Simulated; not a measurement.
## ESR parameters of Sr2CoBr2O2

Aim: the g tensor that the resonance of Sr2CoBr2O2 should show and the anisotropy of its spins, with the hyperfine coupling at the magnetic ion.

Calculated with an electronic-structure code; DFT, PBE+U, plane-wave PAW, PAW set soft_2, collinear spin, scalar-relativistic.

### 1. Starting point

The structure is tetragonal, space group I4/mmm (No. 139). The conventional cell has a = 4.103 Å, b = 4.103 Å, c = 17.359 Å, α = 90.00°, β = 90.00°, γ = 90.00°. Sr has 4 O at 2.63 Å and 4 Br at 3.20 Å nearest. Nearest to Br lie 1 Co at 3.00 Å and 4 Sr at 3.20 Å. Nearest to Co lie 4 O at 2.05 Å and 2 Br at 3.00 Å. Nearest to O lie 2 Co at 2.05 Å and 4 Sr at 2.63 Å. Farther neighbours and most contacts between anions are not listed.

Coordinates:

```cif
data_structure
_symmetry_space_group_name_H-M 'P 1'
_symmetry_Int_Tables_number 1
_cell_length_a 9.1515
_cell_length_b 9.1515
_cell_length_c 9.1515
_cell_angle_alpha 154.095
_cell_angle_beta 154.095
_cell_angle_gamma 36.962
_cell_volume 146.09
loop_
_atom_site_label
_atom_site_type_symbol
_atom_site_fract_x
_atom_site_fract_y
_atom_site_fract_z
_atom_site_occupancy
Sr1 Sr 0.59476 0.59476 0.00000 1
Sr2 Sr 0.40524 0.40524 0.00000 1
Br3 Br 0.82744 0.82744 0.00000 1
Br4 Br 0.17256 0.17256 0.00000 1
Co5 Co 0.00000 0.00000 0.00000 1
O6 O 0.50000 0.00000 0.50000 1
O7 O 0.00000 0.50000 0.50000 1
```

The structure is a relaxed one from the Materials Project, so its cell can be off by a few per cent.

The primitive cell that is run holds one Co ion, whose images are parallel to it.

### 2. Ground state and spin-orbit pass

One collinear run gives the spin density, also at the nuclei; a second pass then couples the two spin channels by spin-orbit coupling for several directions of the moment, which gives orbital moments and direction energies. U = 4 eV on Co is meant to offset the tendency of semilocal functionals to spread the spin.

input.yaml

```yaml
crystal:
  lattice:
    - [-2.0512879551, 2.0512879551, 8.6795782593]
    - [2.0512879551, -2.0512879551, 8.6795782593]
    - [2.0512879551, 2.0512879551, -8.6795782593]
  atoms:
    - { symbol: Sr, position: [0.594756, 0.594756, 0.0] }
    - { symbol: Sr, position: [0.405244, 0.405244, 0.0] }
    - { symbol: Br, position: [0.827441, 0.827441, 0.0] }
    - { symbol: Br, position: [0.172559, 0.172559, 0.0] }
    - { symbol: Co, position: [0.0, 0.0, 0.0], spin: 3.0 }
    - { symbol: O, position: [0.5, 0.0, 0.5] }
    - { symbol: O, position: [0.0, 0.5, 0.5] }
magnetization:
  spin_polarized: true
kpoints:
  mp_grid: { grid: [6, 6, 6] }
scf:
  lower_state_search: "off"
  occupations: { method: fermi_dirac, width: 0.01 }
hamiltonian:
  xc: pbe
  hubbard: [{ species: Co, l: d, u_eff: 4 }]
output:
  efg:
    contact_densities: true
    quadrupole_moments_barn: { Sr: 0.305, Br: 0.2579, Co: 0.42, O: -0.02558 }
  forces: true
  eigenstates:
    nscf_kmesh: { grid: [6, 6, 6] }
    top_band: c72
    magnetocrystalline_anisotropy:
      directions:
# [... lines on directions and stored grids left out ...]
```

On the command line:

```sh
dft run input.yaml --threads 2 --pin off --max-ram 5120MiB --backend cpu --events-out ev --progress --plain --runs-dir out
```

Numbers of over 12 decimals in the logs are rounded to 6 here.

Output:

```text
basis.fft_grid_basis auto: the FFT boxes are laid along the combinations [[1, -1, 0], [0, 1, 0], [1, 0, 1]] of the cell's own vectors, 5.802, 9.152 and 4.103 Å long. The dense box has 40×64×30 points. Along the cell's own vectors, as sized, it would have 64×64×64, 3.41 times as many. Of the 16 symmetry operations that the crystal satisfies within crystal.symmetry.tolerance (time reversal apart; of a slab, those that  [...]
[...]
Sr: output.efg is read without spin–orbit coupling, which moves field gradients at and beside such atoms by some per cent and up to a factor of two; PAW files take it under magnetization.noncollinear and magnetization.spin_orbit
Engine: dft, x86_64-unknown-linux-gnu
Pseudopotentials: kind: paw
Pseudopotential: Sr, paw, valence charge 10, recommended cutoff 420 eV (normal), Sr.paw
Pseudopotential: Br, paw, valence charge 7, recommended cutoff 420 eV (normal), Br.paw
Pseudopotential: Co, paw, valence charge 17, recommended cutoff 420 eV (normal), Co.paw
Pseudopotential: O, paw, valence charge 6, recommended cutoff 420 eV (normal), O.paw
Functional definition: PBE
  parameter kappa = 0.804
  parameter beta = 0.066725
  exchange = pbe_x(kappa = kappa, mu = beta*pi^2/3)
  correlation = pbe_c(beta = beta)
Crystal: 7 atoms, lattice volume = 146.087 Å³
Basis set: ecut = 420 eV, 2849 PW (Γ), FFT grids on a1−a2, a2, a1+a3, exchange–correlation on 80×128×60 points (8 copies of the dense FFT grid, shifted against one another)
Bands: 40, of which v1, the nominal top of the filled ones, is band 32 counted from 1 (31 counted from 0)
Symmetry: 16 space group operations
Space group: I4/mmm (ITA 139), of the structure as read, at distance tolerance 5.3e-5 Å
Magnetic group: BNS 139.531 (UNI 1191), of the structure as read, at distance tolerance 5.3e-5 Å
k-points: 30 of 216
Non-local potential: Sr, projectors of the file, l = 0: 3, l = 1: 2, l = 2: 2
Non-local potential: Br, projectors of the file, l = 0: 2, l = 1: 2, l = 2: 2
Non-local potential: Co, projectors of the file, l = 0: 3, l = 1: 2, l = 2: 3, l = 3: 1
Non-local potential: O, projectors of the file, l = 0: 2, l = 1: 2, l = 2: 1
PAW form: soft (Blöchl's): semilocal exchange-correlation on the pseudo side does not see the compensation charge
PAW one-centre angular grid: Sr, 110 points (default); XC on 64 Gauss nodes
PAW one-centre angular grid: Br, 110 points (default); XC on 64 Gauss nodes
PAW one-centre angular grid: Co, 590 points (default); XC on 64 Gauss nodes
PAW one-centre angular grid: O, 110 points (default); XC on 64 Gauss nodes
Initial density: superposition of atomic densities (chi_scale 0.1, normalization cell, long waves kept (reshape's long-wave potential 0.04 eV rms))
Starting moments: Σ|m| = 3 μB on 1 of 7 sites
Initial wavefunctions: pseudopotential atomic-orbital guess
Functional: x = pbe(κ = 0.804, μ = 0.219515), c = pbe(β = 0.066725)
SCF iter   1: F=—  HF=-18926.420155 eV  |F-HF|=—  |Δ(HF+E_count)|=         —  Δρ=1.76e-1 (↑3.81e-2 ↓1.76e-1)  dr2=7.40e1  dr2_m=8.46e0  M=0.775 μB ∫|m|=0.894 μB  β_m=0.30  ethr=3.10e-3  ⟨swp⟩=10.6  Hψ=13628  notcnv=0
preconditioner: auto → Resta (q_TF=auto, 2.371 Å⁻¹)  ε∞=4.1  [insulator: Δε(μ)=0.028 eV  Ē_g=12.466 eV  σ=0.010 eV  W_gap=0.55  n_scr=42 (ndim 8)  ℏωp=21.9 eV  f_vac=0.002  D(μ)=2.77/eV (n_scr^D=12)  ε∞_Penn≈4.1]
spin=Collinear: Resta preconditioning applied to the charge; magnetization (m = ρ↑ − ρ↓) channel mixes plain (no charge-response kernel on spin).
SCF iter   2: F=—  HF=-18925.728618 eV  |F-HF|=—  |Δ(HF+E_count)|=   6.92e-1  Δρ=1.26e-1 (↑6.62e-2 ↓1.26e-1)  dr2=4.20e1  dr2_m=1.30e0  M=3.695 μB ∫|m|=4.133 μB  β_m=0.30  ethr=3.10e-3  ⟨swp⟩=4.3  Hψ=6089  notcnv=0  defer=164
preconditioner: auto → Kerker (q_TF=auto, 2.371 Å⁻¹)  [metal: Δε(μ)=0.006 eV  Ē_g=8.249 eV  σ=0.010 eV  W_gap=0.15  n_scr=42 (ndim 8)  ℏωp=18.2 eV  f_vac=0.000  D(μ)=8.07/eV (n_scr^D=80)]
spin=Collinear: Kerker preconditioning applied to the charge; magnetization (m = ρ↑ − ρ↓) channel mixes plain (no charge-response kernel on spin).
SCF iter   3: F=—  HF=-18922.385117 eV  |F-HF|=—  |Δ(HF+E_count)|=    3.34e0  Δρ=2.29e-2 (↑2.29e-2 ↓2.28e-2)  dr2=2.79e0  dr2_m=2.43e-1  M=3.000 μB ∫|m|=3.090 μB  β_m=0.30  ethr=3.10e-3  ⟨swp⟩=3.3  Hψ=5792  notcnv=0  defer=176
Mixer restart at iter 3: flushing history
spin-set hold released at iteration 3 (the charge has settled, or the pull on large starting moments outlasts its swing): the magnetisation degrees of freedom join the quasi-Newton model from the next iteration; the mixer history was flushed
SCF iter   4: F=—  HF=-18922.645878 eV  |F-HF|=—  |Δ(HF+E_count)|=   2.61e-1  Δρ=2.42e-2 (↑1.46e-2 ↓2.42e-2)  dr2=1.79e0  dr2_m=2.65e-1  M=2.944 μB ∫|m|=3.006 μB  β_m=0.65  ethr=3.10e-3  ⟨swp⟩=2.4  Hψ=3289  notcnv=0  defer=155
SCF iter   5: F=—  HF=-18923.465136 eV  |F-HF|=—  |Δ(HF+E_count)|=   8.19e-1  Δρ=1.35e-2 (↑9.04e-3 ↓1.35e-2)  dr2=1.00e0  dr2_m=2.31e-2  M=3.000 μB ∫|m|=3.044 μB  β_m=0.72  ethr=2.83e-3  ⟨swp⟩=3.1  Hψ=3531  notcnv=0  defer=184
SCF iter   6: F=—  HF=-18923.197847 eV  |F-HF|=—  |Δ(HF+E_count)|=   2.67e-1  Δρ=1.05e-2 (↑5.64e-3 ↓1.05e-2)  dr2=2.18e-1  dr2_m=4.71e-2  M=3.000 μB ∫|m|=3.029 μB  β_m=0.68  ethr=1.59e-3  ⟨swp⟩=3.1  Hψ=4352  notcnv=0  defer=197
SCF iter   7: F=—  HF=-18923.315799 eV  |F-HF|=—  |Δ(HF+E_count)|=   1.18e-1  Δρ=4.49e-3 (↑2.18e-3 ↓4.49e-3)  dr2=2.02e-1  dr2_m=5.53e-3  M=3.000 μB ∫|m|=3.032 μB  β_m=0.84  ethr=3.46e-4  ⟨swp⟩=2.1  Hψ=3814  notcnv=0  defer=193
SCF iter   8: F=—  HF=-18923.290424 eV  |F-HF|=—  |Δ(HF+E_count)|=   2.54e-2  Δρ=2.57e-3 (↑1.91e-3 ↓2.57e-3)  dr2=5.98e-2  dr2_m=4.94e-4  M=3.000 μB ∫|m|=3.030 μB  β_m=0.81  ethr=3.21e-4  ⟨swp⟩=3.3  Hψ=3880  notcnv=0  defer=191
SCF iter   9: F=—  HF=-18923.281535 eV  |F-HF|=—  |Δ(HF+E_count)|=   8.89e-3  Δρ=1.45e-3 (↑1.06e-3 ↓1.45e-3)  dr2=2.54e-2  dr2_m=1.08e-4  M=3.000 μB ∫|m|=3.031 μB  β_m=0.80  ethr=9.49e-5  ⟨swp⟩=3.2  Hψ=4133  notcnv=0  defer=194
[...]
SCF iter  11: F=—  HF=-18923.276126 eV  |F-HF|=—  |Δ(HF+E_count)|=   6.57e-4  Δρ=5.26e-4 (↑2.43e-4 ↓5.26e-4)  dr2=3.86e-4  dr2_m=1.46e-4  M=3.000 μB ∫|m|=3.032 μB  β_m=0.92  ethr=7.00e-6  ⟨swp⟩=3.5  Hψ=4111  notcnv=0  defer=191
SCF iter  12: F=—  HF=-18923.276149 eV  |F-HF|=—  |Δ(HF+E_count)|=   2.31e-5  Δρ=1.18e-4 (↑1.18e-4 ↓9.82e-5)  dr2=4.48e-5  dr2_m=2.30e-6  M=3.000 μB ∫|m|=3.032 μB  β_m=0.96  ethr=6.13e-7  ⟨swp⟩=2.1  Hψ=4279  notcnv=0  defer=191
SCF iter  13: F=—  HF=-18923.276273 eV  |F-HF|=—  |Δ(HF+E_count)|=   1.24e-4  Δρ=2.49e-5 (↑2.00e-5 ↓2.49e-5)  dr2=4.53e-6  dr2_m=4.32e-8  M=3.000 μB ∫|m|=3.032 μB  β_m=0.98  ethr=7.11e-8  ⟨swp⟩=2.1  Hψ=4133  notcnv=0  defer=191
SCF iter  14: F=—  HF=-18923.276275 eV  |F-HF|=—  |Δ(HF+E_count)|=   1.39e-6  Δρ=6.60e-6 (↑6.28e-6 ↓6.60e-6)  dr2=4.80e-7  dr2_m=2.05e-9  M=3.000 μB ∫|m|=3.032 μB  β_m=0.99  ethr=7.19e-9  ⟨swp⟩=2.0  Hψ=3565  notcnv=0  defer=191
iter 15 met the thresholds in force, and the SCF goes on: an eigenvalue changes by 0.25 meV, over its tolerance of 0.07 meV (output.eigenvalues, Limitations)
SCF iter  15: F=-18923.276275 eV  HF=-18923.276275 eV  |F-HF|=1.90e-8  |Δ(HF+E_count)|=   3.47e-7  Δρ=2.20e-6 (↑2.20e-6 ↓1.96e-6)  dr2=4.23e-8  dr2_m=3.46e-10  M=3.000 μB ∫|m|=3.032 μB  β_m=0.99  ethr=1.59e-10  ⟨swp⟩=18.3  Hψ=22888  notcnv=0
iter 16 met the thresholds in force, and the SCF goes on: an eigenvalue changes by 0.53 meV, over its tolerance of 0.50 meV (output.eigenvalues, Limitations)
SCF iter  16: F=-18923.276275 eV  HF=-18923.276275 eV  |F-HF|=8.13e-9  |Δ(HF+E_count)|=   3.26e-8  Δρ=1.84e-6 (↑1.50e-6 ↓1.84e-6)  dr2=1.18e-8  dr2_m=9.24e-11  M=3.000 μB ∫|m|=3.032 μB  β_m=1.00  ethr=6.71e-11  ⟨swp⟩=6.9  Hψ=15405  notcnv=0
Mixer restart at iter 16: flushing history
SCF iter  17: F=-18923.276275 eV  HF=-18923.276275 eV  |F-HF|=8.75e-8  |Δ(HF+E_count)|=   1.98e-8  Δρ=5.27e-6 (↑4.16e-6 ↓5.27e-6)  dr2=8.85e-8  dr2_m=7.17e-10  M=3.000 μB ∫|m|=3.032 μB  ethr=1.87e-11  ⟨swp⟩=7.2  Hψ=16353  notcnv=0
SCF 1 converged in 17 iterations: F = -18923.276275 eV  dr2 = 8.85e-8
  greatest PAW one-centre occupation: 1.003 electrons in one spin orbital (limit 2), on the Co atom at site 4 (counted from 0), in its partial waves of l = 1
NSCF: frozen V_eff on 30 k-points
Magnetocrystalline anisotropy: 0 of 30 k-points coupled
Magnetocrystalline anisotropy: 30 of 30 k-points coupled
SCF converged after 17 iterations
an eigenvalue changed by more than its tolerance at an iteration that met the thresholds in force, so the SCF went on 2 times, its first undamped step at iteration 16: the last check found none over its tolerance
Magnetization: 3.0000 μB (33.0000 up, 30.0000 down)
Absolute magnetization: 3.0306 μB (∫|ρ↑−ρ↓|, with the PAW one-centre terms)
Spin contamination: 0.0052 ħ² per cell (⟨S²⟩ above its minimum at these occupations)
Per-site moments (μB) at R_I (Å): [(-0.000560787, 1.084603), (-0.000560787, 1.084603), (0.022835, 1.235635), (0.022835, 1.235635), (2.517872, 0.846156), (0.096695, 0.846156), (0.096695, 0.846156)]
Free energy (F): -18923.276275 eV
Harris-Foulkes:  -18923.276275 eV  (|F-HF|=8.75e-8)
Internal energy: -18923.276275 eV  (E = F + TS)
E sigma→0 (E₀):  -18923.276275 eV
Fermi energy:    8.664203 eV
[...]
--- Forces (eV/Å), atoms counted from 1 ---
  atom   1  Sr     0.00000000     0.00000000    -0.05072871
  atom   2  Sr     0.00000000    -0.00000000     0.05072871
  atom   3  Br     0.00000000    -0.00000000     0.03632870
  atom   4  Br     0.00000000    -0.00000000    -0.03632870
  atom   5  Co     0.00000000     0.00000000    -0.00000000
  atom   6  O      0.00000000     0.00000000    -0.00000000
  atom   7  O      0.00000000     0.00000000    -0.00000000
  max |Σ_I F_I| component: 6.94e-18 eV/Å
--- PAW observables at the nuclei: V_zz in 10²¹ V/m², potentials from the cell's mean, atoms counted from 1 ---
[...]
atom   2  Sr V_zz =    +2.416664   η = 0.0000   by run symmetry: allowed   C_q = +17.8226 MHz
            electrostatic potential = -5508.963857 V   contact ρ = 401064.385870 e/Å³   contact ρ_s (e/Å³): all electrons +0.021987, valence +0.022166
  atom   3  Br V_zz =    +2.640834   η = 0.0000   by run symmetry: allowed   C_q = +16.4682 MHz
            electrostatic potential = -4908.973758 V   contact ρ = 293238.389290 e/Å³   contact ρ_s (e/Å³): all electrons +0.295498, valence +0.263732
  atom   4  Br V_zz =    +2.640834   η = 0.0000   by run symmetry: allowed   C_q = +16.4682 MHz
            electrostatic potential = -4908.973758 V   contact ρ = 293238.389290 e/Å³   contact ρ_s (e/Å³): all electrons +0.295498, valence +0.263732
  atom   5  Co V_zz =   -10.258973   η = 0.0000   by run symmetry: allowed   C_q = -104.1856 MHz
            electrostatic potential = -3382.666728 V   contact ρ = 114677.286002 e/Å³   contact ρ_s (e/Å³): all electrons -0.511694, valence +6.239192
  atom   6  O  V_zz =    +5.099009   η = 0.1038   by run symmetry: allowed   C_q = -3.1538 MHz
            electrostatic potential = -623.993198 V   contact ρ = 2156.892803 e/Å³   contact ρ_s (e/Å³): all electrons +0.915355, valence +1.043133
  atom   7  O  V_zz =    +5.099009   η = 0.1038   by run symmetry: allowed   C_q = -3.1538 MHz
            electrostatic potential = -623.993198 V   contact ρ = 2156.892803 e/Å³   contact ρ_s (e/Å³): all electrons +0.915355, valence +1.043133
--- Band table (eV; the first three rows and the last of 60) ---
[...]
Occupation matrices written to <dir>
```

Run time: 75 s. Hardware: 2 threads of Intel Xeon Platinum 8488C (Sapphire Rapids), shared host; peak memory 1.1 GiB.

The cell carries 3.00 μB, S = 3/2 on each ion. Co (atom 5) has 4 O + 2 Br at 2.05 to 3.00 Å round it and 2.52 μB in its sphere.

The spin-orbit pass, by direction of the magnetisation (its table summed over the atoms):

| direction | energy (meV) | orbital moment (μB) | on atom 5 (μB) |
| --- | --- | --- | --- |
| [1 0 0] | 0.0000 | 0.2294 | 0.2274 |
| [0 1 0] | 0.0000 | 0.2294 | 0.2274 |
| [0 0 1] | 5.9701 | 0.0154 | 0.0123 |
| [1 1 0] | 0.0047 | 0.2292 | 0.2272 |
| [1 0 1] | 2.9107 | 0.1228 | 0.1203 |
| [0 1 1] | 2.9107 | 0.1228 | 0.1203 |
| [1 1 1] | 1.9263 | 0.1583 | 0.1560 |

With g(n) = 2.0023 + L(n)/S, L and S summed over the cell's ions (S = 3/2), fitted to a symmetric tensor and averaged over the point group, the principal values are:

| g | axis x | axis y | axis z |
| --- | --- | --- | --- |
| 2.0126 | 0.00 | 0.00 | 1.00 |
| 2.1553 | 0.00 | 1.00 | 0.00 |
| 2.1553 | 1.00 | 0.00 | 0.00 |

The direction energies per ion, fitted to a tensor and divided by S(S − 1/2), give D = +32.1 cm⁻¹ (+962 GHz).

Contact couplings, A_iso = (4μ₀/3h) μB g_N μN ρ_s(0)/2S, with the ion's S:

| atom | nucleus | atoms with this value | A_iso (MHz) |
| --- | --- | --- | --- |
| 6 | ¹⁷O | 2 | -27.4 |
| 5 | ⁵⁹Co | 1 | -26.7 |
| 3 | ⁸¹Br | 2 | 17.7 |
| 1 | ⁸⁷Sr | 2 | -0.2 |

The ion's own value rests on core polarisation and comes out too small in this program at this level.

### 3. Levels and settings side by side

No level is known beforehand to be right for these quantities, so U, numerical settings and the positions are varied. Left out: PBE and PBE+U Co 2 eV, where the moment isn't a whole number.

Times are on 2 threads of Intel Xeon Platinum 8488C (Sapphire Rapids), shared host.

| run | mesh | time | moment (μB) | g₁ | g₂ | g₃ | D (MHz) | A_iso ⁵⁹Co (MHz) | A_iso ¹⁷O (MHz) |
| --- | --- | --- | --- | --- | --- | --- | --- | --- | --- |
| PBE+U Co 4 eV | 6×6×6 | 75 s | 3.00 | 2.0126 | 2.1553 | 2.1553 | 9.6e5 | -26.7 | -27.4 |
| PBE+U Co 6 eV | 6×6×6 | 77 s | 3.00 | 2.0101 | 2.1583 | 2.1583 | 8.6e5 | -37.6 | -24.9 |
| PBE+U Co 4 eV, relaxed positions | 6×6×6 | 70 s | 3.00 | 2.0125 | 2.1549 | 2.1549 | 9.6e5 | -27.8 | -27.4 |
| PBE+U Co 4 eV, finer mesh | 8×8×8 | 1.7 min | 3.00 | 2.0126 | 2.1552 | 2.1552 | 9.6e5 | -26.7 | -27.4 |

### 4. A poor choice and what it does

One setting is now spoilt on purpose, to see whether the program objects and how far the results move.

Changes to input.yaml since step 2:

```diff
@@ -19,3 +19,3 @@
   lower_state_search: "off"
-  occupations: { method: fermi_dirac, width: 0.01 }
+  occupations: { method: fermi_dirac, width: 0.4 }
 hamiltonian:
```

Output:

```text
[...]
band count auto-derived: 46 (N_el = 63.0; filled up to band 32; 40 by the electrons, moments and atoms)
[...]
Crystal: 7 atoms, lattice volume = 146.087 Å³
Basis set: ecut = 420 eV, 2849 PW (Γ), FFT grids on a1+a3, a2+a3, a3, exchange–correlation on 60×60×128 points (8 copies of the dense FFT grid, shifted against one another)
Bands: 46, of which v1, the nominal top of the filled ones, is band 32 counted from 1 (31 counted from 0)
Symmetry: 16 space group operations
[...]
k-points: 30 of 216
[...]
Starting moments: Σ|m| = 3 μB on 1 of 7 sites
[...]
SCF iter   1: F=—  HF=-18927.784439 eV  |F-HF|=—  |Δ(HF+E_count)|=         —  Δρ=1.73e-1 (↑3.61e-2 ↓1.73e-1)  dr2=7.47e1  dr2_m=7.80e0  M=1.094 μB ∫|m|=1.125 μB  β_m=0.30  ethr=3.10e-3  ⟨swp⟩=9.2  Hψ=14966  notcnv=0
[...]
Entropy (-TS):   -0.273993 eV (-39.142 meV/atom)
Fermi energy:    8.348574 eV
[...]
--- Forces (eV/Å), atoms counted from 1 ---
  atom   1  Sr     0.00000000    -0.00000000    -0.03801826
  atom   2  Sr     0.00000000     0.00000000     0.03801826
  atom   3  Br     0.00000000     0.00000000     0.02815881
  atom   4  Br     0.00000000     0.00000000    -0.02815881
  atom   5  Co    -0.00000000     0.00000000    -0.00000000
  atom   6  O      0.00000000     0.00000000     0.00000000
  atom   7  O      0.00000000     0.00000000     0.00000000
  max |Σ_I F_I| component: 1.04e-17 eV/Å
[...]
atom   5  Co V_zz =    -9.346586   η = 0.0000   by run symmetry: allowed   C_q = -94.9198 MHz
[...]
atom   6  O  V_zz =    +5.669668   η = 0.0850   by run symmetry: allowed   C_q = -3.5068 MHz
[...]
atom   7  O  V_zz =    +5.669668   η = 0.0850   by run symmetry: allowed   C_q = -3.5068 MHz
[...]
--- Band table (eV; the first three rows and the last of 60) ---
[...]
Occupation matrices written to <dir>
[key lines of the parts left out:]
SCF converged after 20 iterations
Magnetization: 2.8540 μB (32.9270 up, 30.0730 down)
Free energy (F): -18923.348481 eV
```

Wall time 69 s (2 threads); peak memory 0.94 GiB.

The run ends with a warning (filled band counts differ across k points, gradients without spin orbit), and it is unsound (the smearing spills electrons over the gap and shrinks the moment): the cell's moment is 2.85 μB where the sound run has 3.00, g averages 2.1204 against 2.1077 and A_iso on Co (atom 5) is -24.7 MHz against -26.7. The fix: use a width of about 0.01 eV.

### 5. Outcome

| Quantity | Value |
| --- | --- |
| spin | S = 3/2 on Co (as for Co²⁺ high-spin d⁷), 4 O + 2 Br at 2.05 to 3.00 Å |
| g | ⊥ 2.1553, ∥ 2.0126 |
| D | +32.1 cm⁻¹ (+962 GHz) |
| A_iso on O, atom 6 | -27.4 MHz (¹⁷O) |
| A_iso on Co, atom 5 | -26.7 MHz (⁵⁹Co) |
| A_iso on Br, atom 3 | 17.7 MHz (⁸¹Br) |
| A_iso on Sr, atom 1 | -0.2 MHz (⁸⁷Sr) |

As a paramagnet of local spins, Sr2CoBr2O2 has S = 3/2 on each ion and g = ⊥ 2.1553, ∥ 2.0126, with D = +32.1 cm⁻¹ (+962 GHz) (PBE+U Co 4 eV); the run puts the contact coupling on Co at -27 MHz. The shift is positive: in a shell more than half full the orbital moment adds to the spin. D > 0: the spin prefers the plane across the main axis. The mean g shift is +0.105 at U = 4 eV and +0.107 at U = 6 eV. The run with finer mesh moves g by less than 0.0001. Over the levels the principal g values move by up to 0.0031. Over the levels whose D holds up it spans +28.6 cm⁻¹ (+858 GHz) to +32.1 cm⁻¹ (+962 GHz). Relaxing the positions moves the mean g by -0.0003 and D from 9.6e5 to 9.6e5 MHz. Orbital moments are counted in the atomic spheres alone, and such calculations usually give late ions like this one too small a g shift. The contact coupling of a d ion comes from core polarisation, which the runs underestimate, at times by more than half, by the functional and perhaps by the program's treatment of the core; the orbital part of the hyperfine coupling isn't included. Octahedral Co²⁺ has an unquenched orbital moment; its EPR is read with an effective spin 1/2, which this calculation doesn't give. The parallel pattern is a device, not a claim about the crystal's order. In it the couplings also hold the fields sent by neighbouring ions, which cancel in part in other patterns, so they aren't those of a dilute ion. In a concentrated magnet the direction energies also hold anisotropic exchange.

[Logs are printed without paths, hosts, clocks, repeated set-up lines and the standing remarks that a program may print on its own settings, such as how far it seeks lower states.]

[Hosts, paths, dates, database ids (printed as entryN), source tags and the programs' standing remarks are cut or masked in the printed files.]

[A later check with an all-electron program, on Mn²⁺ in one crystal, gave about the same coupling, so for Mn the shortfall against experiment is probably not the program's treatment of the core; other ions were not checked so.]
